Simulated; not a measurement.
# Glassy CaAl2SiO6 (160 atoms) under strain

How stiff is glassy CaAl2SiO6 (160 atoms)?

Program: an electronic-structure code. Level of theory: Kohn-Sham DFT, PBE, PAW (set soft_2), plane waves. Results are calculated unless marked as measured.

## 1. The starting structure

The cell holds 160 atoms: 32 Al, 16 Ca, 96 O and 16 Si. Cell: a = 12.599 Å, b = 12.599 Å, c = 12.599 Å, α = 90.0°, β = 90.0°, γ = 90.0°. 160 atoms (32 Al, 16 Ca, 96 O, 16 Si) placed at random at 2.9 g/cm³, melted at 4500 K for 20 ps at fixed volume with the Morse and Coulomb pair potential with partial charges (Pedone, Malavasi, Menziani, Cormack and Segre, J. Phys. Chem. B 110, 11780 (2006)). Quenched from 4500 K to 300 K at 20 K/ps and fixed volume, held 5 ps.

What the set-up can't give: The quench rate of 20 K/ps is many orders above laboratory rates, so the cell is likely richer in defects and strain than a real sample. The starting topology of bonds comes from the classical model, and needn't be the one that DFT or experiment would give. Only the Γ point is sampled.

## 2. Single point at the start

A single point comes first, to see the forces before anything moves.

Input file input.yaml:

```yaml
crystal:
  lattice:
    - [12.5986, 0.0, 0.0]
    - [0.0, 12.5986, 0.0]
    - [0.0, 0.0, 12.5986]
  atoms:
    - { symbol: Al, position: [0.78385, 0.82443, 0.82247] }
    - { symbol: Al, position: [0.31551, 0.63503, 0.79234] }
    - { symbol: Al, position: [0.88939, 0.13568, 0.24024] }
    - { symbol: Al, position: [0.41823, 0.24451, 0.2419] }
    - { symbol: Al, position: [0.86191, 0.1382, 0.76397] }
    - { symbol: Al, position: [0.17794, 0.78415, 0.67079] }
    - { symbol: Al, position: [0.28415, 0.37545, 0.44509] }
    - { symbol: Al, position: [0.16421, 0.42197, 0.1446] }
    - { symbol: Al, position: [0.82584, 0.55921, 0.46712] }
    - { symbol: Al, position: [0.55435, 0.14155, 0.40306] }
    - { symbol: Al, position: [0.00448, 0.57289, 0.06673] }
    - { symbol: Al, position: [0.09951, 0.71388, 0.2681] }
    - { symbol: Al, position: [0.42658, 0.13386, 0.77771] }
    - { symbol: Al, position: [0.19913, 0.23394, 0.83714] }
    - { symbol: Al, position: [0.19903, 0.15899, 0.06928] }
    - { symbol: Al, position: [0.48434, 0.96298, 0.59903] }
    - { symbol: Al, position: [0.90087, 0.86888, 0.23483] }
    - { symbol: Al, position: [0.59305, 0.1525, 0.92118] }
    - { symbol: Al, position: [0.62767, 0.18734, 0.63013] }
    - { symbol: Al, position: [0.38359, 0.27416, 0.9816] }
    - { symbol: Al, position: [0.23828, 0.04092, 0.71729] }
    - { symbol: Al, position: [0.53574, 0.77118, 0.43612] }
    - { symbol: Al, position: [0.78334, 0.19131, 0.45819] }
    - { symbol: Al, position: [0.13406, 0.21064, 0.27753] }
    - { symbol: Al, position: [0.71607, 0.74644, 0.61316] }
    - { symbol: Al, position: [0.65266, 0.98913, 0.72629] }
    - { symbol: Al, position: [0.58847, 0.89561, 0.95139] }
    - { symbol: Al, position: [0.30379, 0.61547, 0.06304] }
    - { symbol: Al, position: [0.36361, 0.17157, 0.58675] }
    - { symbol: Al, position: [0.76449, 0.52646, 0.11078] }
    - { symbol: Al, position: [0.68474, 0.57586, 0.83721] }
    - { symbol: Al, position: [0.32475, 0.8503, 0.45961] }
    [... 122 atom lines left out ...]
    - { symbol: Si, position: [0.34489, 0.98578, 0.96392] }
    - { symbol: Si, position: [0.03932, 0.39627, 0.917] }
    - { symbol: Si, position: [0.92673, 0.02198, 0.55256] }
    - { symbol: Si, position: [0.29355, 0.02354, 0.26859] }
    - { symbol: Si, position: [0.67554, 0.43838, 0.62677] }
    - { symbol: Si, position: [0.96728, 0.80058, 0.98874] }
kpoints:
  mp_grid: { grid: [1, 1, 1] }
hamiltonian:
  xc: pbe
scf:
  occupations: { method: gaussian, width: 0.025 }
output:
  forces: true
```

Launch:

```console
> dft run input.yaml --threads 4 --pin off --max-ram 8192MiB --backend cpu --events-out ev --progress --plain --runs-dir out
```

Numbers of over 12 decimals in the logs are rounded to 6 here.

Output:

```text
[...]
Pseudopotentials: kind: paw
Pseudopotential: Al, paw, valence charge 3, recommended cutoff 420 eV (normal), Al.paw
Pseudopotential: Ca, paw, valence charge 10, recommended cutoff 420 eV (normal), Ca.paw
Pseudopotential: O, paw, valence charge 6, recommended cutoff 420 eV (normal), O.paw
Pseudopotential: Si, paw, valence charge 4, recommended cutoff 420 eV (normal), Si.paw
[... 5 lines on functional and potentials left out ...]
Crystal: 160 atoms, lattice volume = 1999.709 Å³
Basis set: ecut = 420 eV, 39127 PW (Γ), exchange–correlation on 180×180×180 points (8 copies of the dense FFT grid, shifted against one another)
Bands: 608, of which v1, the nominal top of the filled ones, is band 448 counted from 1 (447 counted from 0)
Symmetry: 1 space group operations
Space group: P1 (ITA 1), of the structure as read, at distance tolerance 1.3e-4 Å
k-points: 1
[... 9 lines on functional and potentials left out ...]
Initial density: superposition of atomic densities (neutral atoms: chi_scale 0, normalization atom), corrected by the library's trained network
Initial wavefunctions: pseudopotential atomic-orbital guess
[...]
SCF iter   1: F=—  HF=-111127.623402 eV  |F-HF|=—  |Δ(HF+E_count)|=         —  Δρ=2.10e-3  dr2=1.21e-1  ethr=1.77e-3  ⟨swp⟩=7.0  Hψ=2894  notcnv=0  defer=115
preconditioner: auto → Resta (q_TF=auto, 2.387 Å⁻¹)  ε∞=3.5  [insulator: Δε(μ)=3.210 eV  Ē_g=15.466 eV  σ=0.025 eV  W_gap=1.00  n_scr=460 (ndim 8)  ℏωp=24.4 eV  f_vac=0.064  D(μ)=0.00/eV (n_scr^D=0)  ε∞_Penn≈3.5]
SCF iter   2: F=—  HF=-111127.622954 eV  |F-HF|=—  |Δ(HF+E_count)|=   4.48e-4  Δρ=1.17e-3  dr2=3.04e-2  ethr=1.35e-5  ⟨swp⟩=2.0  Hψ=1141  notcnv=0  defer=151
SCF iter   3: F=—  HF=-111127.626902 eV  |F-HF|=—  |Δ(HF+E_count)|=   3.95e-3  Δρ=5.34e-4  dr2=8.79e-3  ethr=3.39e-6  ⟨swp⟩=2.0  Hψ=803  notcnv=0  defer=63
automatic band count: iteration 3 solves 520 bands in place of 608: the levels show a gap, and the empty bands left out lie too high to hold charge; the band table lists the bands solved (type scf.n_extra_bands for more)
SCF iter   4: F=—  HF=-111127.627360 eV  |F-HF|=—  |Δ(HF+E_count)|=   4.59e-4  Δρ=1.72e-4  dr2=6.90e-4  ethr=9.81e-7  ⟨swp⟩=2.0  Hψ=756  notcnv=0  defer=63
SCF iter   5: F=—  HF=-111127.627472 eV  |F-HF|=—  |Δ(HF+E_count)|=   1.12e-4  Δρ=1.08e-4  dr2=2.15e-4  ethr=7.70e-8  ⟨swp⟩=2.0  Hψ=758  notcnv=0  defer=63
[...]
SCF iter   9: F=—  HF=-111127.628465 eV  |F-HF|=—  |Δ(HF+E_count)|=   5.87e-7  Δρ=2.40e-6  dr2=1.21e-7  ethr=1.31e-10  ⟨swp⟩=2.0  Hψ=766  notcnv=0  defer=63
SCF iter  10: F=-111127.628465 eV  HF=-111127.628465 eV  |F-HF|=6.66e-9  |Δ(HF+E_count)|=   6.98e-8  Δρ=1.30e-6  dr2=3.07e-8  ethr=1.12e-11  ⟨swp⟩=4.0  Hψ=1452  notcnv=0
SCF 1 converged in 10 iterations: F = -111127.628465 eV  dr2 = 3.07e-8
[...]
SCF converged after 10 iterations
Free energy (F): -111127.628465 eV
Harris-Foulkes:  -111127.628465 eV  (|F-HF|=6.66e-9)
Internal energy: -111127.628465 eV  (E = F + TS)
E sigma→0 (E₀):  -111127.628465 eV
Fermi energy:    6.993744 eV
--- Per-component energies (eV) ---
[...]
Σ components = -111127.628465   (vs F -111127.628465, Δ=0.00e0)
--- Forces (eV/Å), atoms counted from 1 ---
  atom   1  Al    -1.38173745    -0.28975952    -0.67380741
  atom   2  Al     0.20014385    -1.41798817     1.76764097
  atom   3  Al    -0.29521479    -0.48945809     1.57987024
  atom   4  Al    -2.79746874     0.22729776     0.92083883
[...]
atom 160  Si     0.46916757     1.49103664     0.96275027
  max |Σ_I F_I| component: 1.15e-4 eV/Å
```

Elapsed: 37 s, on 4 threads of Arm Neoverse V1, shared host; peak memory 3.2 GiB; 2.4 min of CPU time.

The r.m.s. force at the start is 1.2 eV/Å.

## 3. Cell and atoms relaxed

The cell is relaxed with the atoms, since the starting lattice needn't suit this functional.

Input file input.yaml:

```yaml
crystal:
  lattice:
    - [12.5986, 0.0, 0.0]
    - [0.0, 12.5986, 0.0]
    - [0.0, 0.0, 12.5986]
  atoms:
    [... the 160 atom lines of step 2 ...]
kpoints:
  mp_grid: { grid: [1, 1, 1] }
hamiltonian:
  xc: pbe
scf:
  occupations: { method: gaussian, width: 0.025 }
output:
  forces: true
relax:
  f_tol: 0.05
  max_steps: 150
  cell: {}
```

Output:

```text
[...]
Crystal: 160 atoms, lattice volume = 1999.709 Å³
Basis set: ecut = 420 eV, 39127 PW (Γ), exchange–correlation on 180×180×180 points (8 copies of the dense FFT grid, shifted against one another)
Bands: 608, of which v1, the nominal top of the filled ones, is band 448 counted from 1 (447 counted from 0)
Symmetry: 1 space group operations
[...]
k-points: 1
[...]
SCF iter   1: F=—  HF=-111127.623402 eV  |F-HF|=—  |Δ(HF+E_count)|=         —  Δρ=2.10e-3  dr2=1.21e-1  ethr=1.77e-3  ⟨swp⟩=7.0  Hψ=2894  notcnv=0  defer=115
[...]
SCF iter   9: F=—  HF=-111127.628465 eV  |F-HF|=—  |Δ(HF+E_count)|=   5.83e-7  Δρ=2.37e-6  dr2=1.19e-7  ethr=1.30e-10  ⟨swp⟩=2.0  Hψ=765  notcnv=0  defer=151
SCF iter  10: F=-111127.628465 eV  HF=-111127.628465 eV  |F-HF|=6.55e-9  |Δ(HF+E_count)|=   7.14e-8  Δρ=1.29e-6  dr2=3.03e-8  ethr=1.12e-11  ⟨swp⟩=3.0  Hψ=1492  notcnv=0
SCF 1 converged in 10 iterations: F = -111127.628465 eV  dr2 = 3.03e-8
[...]
relax step   1: F+E_penalty+E_count = -111127.62846522 eV  Δ(F+E_penalty+E_count) = +0.000e0 eV  max|allowed force component| = 4.660e0 eV/Å  Δτ_max = 0.0000 Å  P = +5.523 GPa  Ω = 1999.709 Å³  (10 SCF iters, dr2 threshold 1.00e-7 eV, accepted)
[... from here on, the SCF cycles and remarks between the steps are left out ...]
relax step   2: F+E_penalty+E_count = -111136.33074633 eV  Δ(F+E_penalty+E_count) = -8.702e0 eV  max|allowed force component| = 2.595e0 eV/Å  Δτ_max = 0.1949 Å  P = +3.313 GPa  Ω = 2002.312 Å³  energy of the carried Pulay correction = -9.076e-3 eV  (8 SCF iters, dr2 threshold 1.60e-5 eV, accepted)
relax step   3: F+E_penalty+E_count = -111140.39099143 eV  Δ(F+E_penalty+E_count) = -4.060e0 eV  max|allowed force component| = 9.167e-1 eV/Å  Δτ_max = 0.2000 Å  P = +1.135 GPa  Ω = 2008.905 Å³  energy of the carried Pulay correction = -3.201e-2 eV  (8 SCF iters, dr2 threshold 1.60e-5 eV, accepted)
relax step   4: F+E_penalty+E_count = -111141.32196228 eV  Δ(F+E_penalty+E_count) = -9.310e-1 eV  max|allowed force component| = 3.148e-1 eV/Å  Δτ_max = 0.2000 Å  P = +0.287 GPa  Ω = 2007.617 Å³  energy of the carried Pulay correction = -2.754e-2 eV  (7 SCF iters, dr2 threshold 1.60e-5 eV, accepted)
relax step   5: F+E_penalty+E_count = -111141.46788571 eV  Δ(F+E_penalty+E_count) = -1.459e-1 eV  max|allowed force component| = 1.577e-1 eV/Å  Δτ_max = 0.2000 Å  P = +0.015 GPa  Ω = 2009.157 Å³  energy of the carried Pulay correction = -3.289e-2 eV  (7 SCF iters, dr2 threshold 6.20e-6 eV, accepted)
relax step   6: F+E_penalty+E_count = -111141.53407576 eV  Δ(F+E_penalty+E_count) = -6.619e-2 eV  max|allowed force component| = 1.435e-1 eV/Å  Δτ_max = 0.1973 Å  P = -0.076 GPa  Ω = 2009.248 Å³  energy of the carried Pulay correction = -3.320e-2 eV  (8 SCF iters, dr2 threshold 1.55e-6 eV, accepted)
relax step   7: F+E_penalty+E_count = -111141.54948206 eV  Δ(F+E_penalty+E_count) = -1.541e-2 eV  max|allowed force component| = 3.804e-1 eV/Å  Δτ_max = 0.0888 Å  P = +0.025 GPa  Ω = 2008.197 Å³  energy of the carried Pulay correction = -2.955e-2 eV  (8 SCF iters, dr2 threshold 1.29e-6 eV, accepted)
relax step   8: F+E_penalty+E_count = -111141.57535573 eV  Δ(F+E_penalty+E_count) = -2.587e-2 eV  max|allowed force component| = 1.838e-1 eV/Å  Δτ_max = 0.0629 Å  P = -0.035 GPa  Ω = 2008.801 Å³  energy of the carried Pulay correction = -3.165e-2 eV  (7 SCF iters, dr2 threshold 9.05e-6 eV, accepted)
relax step   9: F+E_penalty+E_count = -111141.62084373 eV  Δ(F+E_penalty+E_count) = -4.549e-2 eV  max|allowed force component| = 2.125e-1 eV/Å  Δτ_max = 0.2000 Å  P = +0.023 GPa  Ω = 2009.294 Å³  energy of the carried Pulay correction = -3.336e-2 eV  (8 SCF iters, dr2 threshold 2.11e-6 eV, accepted)
relax step  10: F+E_penalty+E_count = -111141.63410711 eV  Δ(F+E_penalty+E_count) = -1.326e-2 eV  max|allowed force component| = 1.954e-1 eV/Å  Δτ_max = 0.0480 Å  P = +0.030 GPa  Ω = 2009.123 Å³  energy of the carried Pulay correction = -3.277e-2 eV  (7 SCF iters, dr2 threshold 2.82e-6 eV, accepted)
relax step  11: F+E_penalty+E_count = -111141.67133214 eV  Δ(F+E_penalty+E_count) = -3.723e-2 eV  max|allowed force component| = 2.016e-1 eV/Å  Δτ_max = 0.2000 Å  P = +0.008 GPa  Ω = 2009.945 Å³  energy of the carried Pulay correction = -3.562e-2 eV  (8 SCF iters, dr2 threshold 2.39e-6 eV, accepted)
relax step  12: F+E_penalty+E_count = -111141.69841368 eV  Δ(F+E_penalty+E_count) = -2.708e-2 eV  max|allowed force component| = 2.010e-1 eV/Å  Δτ_max = 0.0514 Å  P = -0.048 GPa  Ω = 2010.328 Å³  energy of the carried Pulay correction = -3.695e-2 eV  (7 SCF iters, dr2 threshold 2.54e-6 eV, accepted)
relax step  13: F+E_penalty+E_count = -111141.73944128 eV  Δ(F+E_penalty+E_count) = -4.103e-2 eV  max|allowed force component| = 2.622e-1 eV/Å  Δτ_max = 0.1548 Å  P = -0.066 GPa  Ω = 2009.588 Å³  energy of the carried Pulay correction = -3.438e-2 eV  (7 SCF iters, dr2 threshold 2.52e-6 eV, accepted)
relax step  14: F+E_penalty+E_count = -111141.66703528 eV  Δ(F+E_penalty+E_count) = +7.241e-2 eV  max|allowed force component| = 1.214e0 eV/Å  Δτ_max = 0.1347 Å  P = +0.120 GPa  Ω = 2007.299 Å³  energy of the carried Pulay correction = -2.643e-2 eV  (7 SCF iters, dr2 threshold 4.30e-6 eV, rejected (line search))
relax step  15: F+E_penalty+E_count = -111141.81175664 eV  Δ(F+E_penalty+E_count) = -7.232e-2 eV  max|allowed force component| = 9.743e-2 eV/Å  Δτ_max = 0.0673 Å  P = -0.055 GPa  Ω = 2009.868 Å³  energy of the carried Pulay correction = -3.536e-2 eV  (12 SCF iters, accepted)
relax step  16: F+E_penalty+E_count = -111141.81846074 eV  Δ(F+E_penalty+E_count) = -6.704e-3 eV  max|allowed force component| = 1.674e-1 eV/Å  Δτ_max = 0.1000 Å  P = -0.003 GPa  Ω = 2010.427 Å³  energy of the carried Pulay correction = -3.730e-2 eV  (9 SCF iters, dr2 threshold 5.93e-7 eV, accepted)
relax step  17: F+E_penalty+E_count = -111141.83390216 eV  Δ(F+E_penalty+E_count) = -1.544e-2 eV  max|allowed force component| = 6.582e-2 eV/Å  Δτ_max = 0.0364 Å  P = +0.044 GPa  Ω = 2009.424 Å³  energy of the carried Pulay correction = -3.381e-2 eV  (7 SCF iters, dr2 threshold 1.75e-6 eV, accepted)
relax step  18: F+E_penalty+E_count = -111141.81100252 eV  Δ(F+E_penalty+E_count) = +2.290e-2 eV  max|allowed force component| = 1.186e-1 eV/Å  Δτ_max = 0.1140 Å  P = -0.039 GPa  Ω = 2012.078 Å³  energy of the carried Pulay correction = -4.303e-2 eV  (9 SCF iters, dr2 threshold 2.71e-7 eV, rejected (line search))
relax step  19: F+E_penalty+E_count = -111141.83355954 eV  Δ(F+E_penalty+E_count) = +3.426e-4 eV  max|allowed force component| = 8.916e-2 eV/Å  Δτ_max = 0.0300 Å  P = -0.018 GPa  Ω = 2010.357 Å³  energy of the carried Pulay correction = -3.705e-2 eV  (12 SCF iters, accepted)
relax step  20: F+E_penalty+E_count = -111141.83779138 eV  Δ(F+E_penalty+E_count) = -4.232e-3 eV  max|allowed force component| = 1.840e-2 eV/Å  Δτ_max = 0.0525 Å  P = +0.008 GPa  Ω = 2010.160 Å³  energy of the carried Pulay correction = -3.637e-2 eV  (7 SCF iters, dr2 threshold 4.97e-7 eV, accepted)
relax step  21: F+E_penalty+E_count = -111141.95791112 eV  Δ(F+E_penalty+E_count) = -1.201e-1 eV  max|allowed force component| = 1.824e-2 eV/Å  Δτ_max = 0.0000 Å  P = +0.109 GPa  Ω = 2010.160 Å³  stress off target by 3.57e-1 GPa  SCF on the basis re-selected at this cell (its energy is not comparable with the rows above)  (7 SCF iters)
relax step  22: F+E_penalty+E_count = -111141.95482338 eV  Δ(F+E_penalty+E_count) = +3.088e-3 eV  max|allowed force component| = 3.728e-2 eV/Å  Δτ_max = 0.0297 Å  P = +0.008 GPa  Ω = 2013.202 Å³  energy of the carried Pulay correction = -1.081e-2 eV  (7 SCF iters, dr2 threshold 3.18e-7 eV, accepted)
relax step  23: F+E_penalty+E_count = -111141.96241720 eV  Δ(F+E_penalty+E_count) = -7.594e-3 eV  max|allowed force component| = 3.732e-2 eV/Å  Δτ_max = 0.0000 Å  P = +0.010 GPa  Ω = 2013.202 Å³  stress off target by 4.76e-2 GPa  SCF on the basis re-selected at this cell (its energy is not comparable with the rows above)  (7 SCF iters)
[...]
SCF converged after 7 iterations
Free energy (F): -111141.962417 eV
[...]
Internal energy: -111141.962417 eV  (E = F + TS)
E sigma→0 (E₀):  -111141.962417 eV
Fermi energy:    6.924456 eV
[...]
Σ components = -111141.962417   (vs F -111141.962417, Δ=0.00e0)
--- Forces (eV/Å), atoms counted from 1 ---
  atom   1  Al     0.00362518     0.00633028    -0.01251958
  atom   2  Al    -0.01019204     0.00129377     0.00086307
  atom   3  Al    -0.00019698    -0.01041939     0.00788676
  atom   4  Al    -0.01180138     0.00372495    -0.00919592
[...]
atom 160  Si    -0.00181171     0.03038963     0.03683051
  max |Σ_I F_I| component: 6.67e-5 eV/Å
--- Stress (GPa, compression-positive) ---
        0.034722      -0.000528       0.025909
       -0.000527       0.000967       0.000231
        0.025912       0.000235      -0.004723
  P = ⅓ Tr σ = 0.0103 GPa (0.103 kbar)
--- Relaxed structure (21 steps of the walk, 19 accepted, 2 SCFs on fresh bases) ---
  F+E_penalty+E_count = -111141.96241720 eV   max|allowed force component| = 3.732e-2 eV/Å   (the final SCF, on the basis selected at the relaxed cell)
  cell:  # Å, volume = 2013.2016 Å³
    - [12.939572, 0.086157, 0.184188]
    - [0.086157, 12.700600, -0.054119]
    - [0.184188, -0.054119, 12.253614]
  atoms:
    - { symbol: Al, position: [0.786569, 0.826953, 0.811384] }
    - { symbol: Al, position: [0.319205, 0.637287, 0.783159] }
    - { symbol: Al, position: [0.896437, 0.133061, 0.241387] }
    - { symbol: Al, position: [0.417960, 0.239507, 0.251577] }
[...]
- { symbol: Si, position: [0.960236, 0.810060, 0.972373] }
```

It took 16 min on 4 threads; peak memory 3.3 GiB.

The relaxation converged after 21 steps, with a largest force component of 0.037 eV/Å.

## 4. Single point at the relaxed geometry

The electronic structure is read at the final geometry, in a run of its own.

Input file input.yaml:

```yaml
crystal:
  lattice:
    - [12.93957, 0.08616, 0.18419]
    - [0.08616, 12.7006, -0.05412]
    - [0.18419, -0.05412, 12.25361]
  atoms:
    - { symbol: Al, position: [0.78657, 0.82695, 0.81138] }
    - { symbol: Al, position: [0.31921, 0.63729, 0.78316] }
    - { symbol: Al, position: [0.89644, 0.13306, 0.24139] }
    - { symbol: Al, position: [0.41796, 0.23951, 0.25158] }
    - { symbol: Al, position: [0.85437, 0.13518, 0.7589] }
    - { symbol: Al, position: [0.16249, 0.79489, 0.67829] }
    [... 148 atom lines left out ...]
    - { symbol: Si, position: [0.3305, 0.97816, 0.9729] }
    - { symbol: Si, position: [0.04336, 0.38504, 0.93576] }
    - { symbol: Si, position: [0.94717, 0.02631, 0.55063] }
    - { symbol: Si, position: [0.29463, 0.01659, 0.28153] }
    - { symbol: Si, position: [0.67278, 0.43425, 0.61477] }
    - { symbol: Si, position: [0.96024, 0.81006, 0.97237] }
kpoints:
  mp_grid: { grid: [1, 1, 1] }
hamiltonian:
  xc: pbe
scf:
  occupations: { method: gaussian, width: 0.025 }
output:
  forces: true
  stress: true
  populations: true
  dos:
    method: { smearing: { sigma: 0.1 } }
    de: 0.1
    projected: { site_lists: { Al: [Al], Ca: [Ca], O: [O], Si: [Si] } }
  eigenvalues: true
  write_density: true
  write_potential: true
  volumetric_format: npy
```

Output:

```text
[...]
Crystal: 160 atoms, lattice volume = 2013.201 Å³
Basis set: ecut = 420 eV, 39325 PW (Γ), exchange–correlation on 180×180×180 points (8 copies of the dense FFT grid, shifted against one another)
Bands: 608, of which v1, the nominal top of the filled ones, is band 448 counted from 1 (447 counted from 0)
Symmetry: 1 space group operations
[...]
k-points: 1
[...]
SCF iter   1: F=—  HF=-111141.950065 eV  |F-HF|=—  |Δ(HF+E_count)|=         —  Δρ=1.98e-3  dr2=1.09e-1  ethr=1.77e-3  ⟨swp⟩=6.0  Hψ=2637  notcnv=0  defer=149
[...]
SCF iter   9: F=-111141.962408 eV  HF=-111141.962408 eV  |F-HF|=1.80e-8  |Δ(HF+E_count)|=   2.08e-7  Δρ=1.81e-6  dr2=6.25e-8  ethr=1.12e-11  ⟨swp⟩=20.0  Hψ=6006  notcnv=0
SCF 1 converged in 9 iterations: F = -111141.962408 eV  dr2 = 6.25e-8
[...]
SCF converged after 9 iterations
Free energy (F): -111141.962408 eV
[...]
Internal energy: -111141.962408 eV  (E = F + TS)
E sigma→0 (E₀):  -111141.962408 eV
Fermi energy:    6.924607 eV
[...]
--- Forces (eV/Å), atoms counted from 1 ---
  atom   1  Al     0.00329716     0.00853718    -0.01069135
  atom   2  Al    -0.01134422     0.00004881     0.00101414
  atom   3  Al    -0.00255781    -0.00952813     0.00657123
  atom   4  Al    -0.01115177     0.00241754    -0.01018056
  atom   5  Al    -0.00086715    -0.00076096     0.00790106
  atom   6  Al     0.00499331    -0.00182538     0.00093607
  atom   7  Al     0.00218267    -0.00786030    -0.01539701
  atom   8  Al     0.00402475     0.01040700     0.00099929
  atom   9  Al    -0.00657144     0.00137279     0.00019557
  atom  10  Al     0.00222741     0.01097597    -0.01347909
  atom  11  Al     0.00885834     0.01509348     0.01039105
  atom  12  Al    -0.00476757    -0.00229435     0.00681872
  atom  13  Al     0.00194974    -0.00634888    -0.00317017
  atom  14  Al     0.00626651     0.00644588    -0.00986608
[...]
atom 159  Si     0.00293007     0.00898831     0.00293916
  atom 160  Si    -0.00488774     0.03063456     0.03919459
  max |Σ_I F_I| component: 5.88e-5 eV/Å
--- Stress (GPa, compression-positive) ---
        0.034247      -0.000549       0.026029
       -0.000549       0.000848       0.000163
        0.026032       0.000168      -0.004615
  P = ⅓ Tr σ = 0.0102 GPa (0.102 kbar)
--- Band table (eV) ---
[...]
--- Löwdin populations: 160 sites ---
  site symbol       q [e]
     0     Al      1.7165
     1     Al      1.7181
     2     Al      1.7723
[...]
159     Si      2.3170
  spilling = 0.011813 (of n_electrons = 896.000000)
```

Wall time 71 s (4 threads); peak memory 3.3 GiB.

Read from the output:

```yaml
free_energy: -111141.9624 eV
free_energy_per_atom: -694.6373 eV/atom
scf_cycles: 9
pressure: 0.01016 GPa
r_m_s_force_component: 0.00964 eV/Å
longest_force: 0.04999 eV/Å
fermi_energy: 6.925 eV
spacing_of_highest_filled_and_lowest_empty_level: 3.475 eV
spilling_of_the_projection: 0.01181
```

[end of part 1 of 2]

[Logs are printed without paths, hosts, clocks, repeated set-up lines and the standing remarks that a program may print on its own settings, such as how far it seeks lower states.]

[Hosts, paths, dates, database ids (printed as entryN), source tags and the programs' standing remarks are cut or masked in the printed files.]
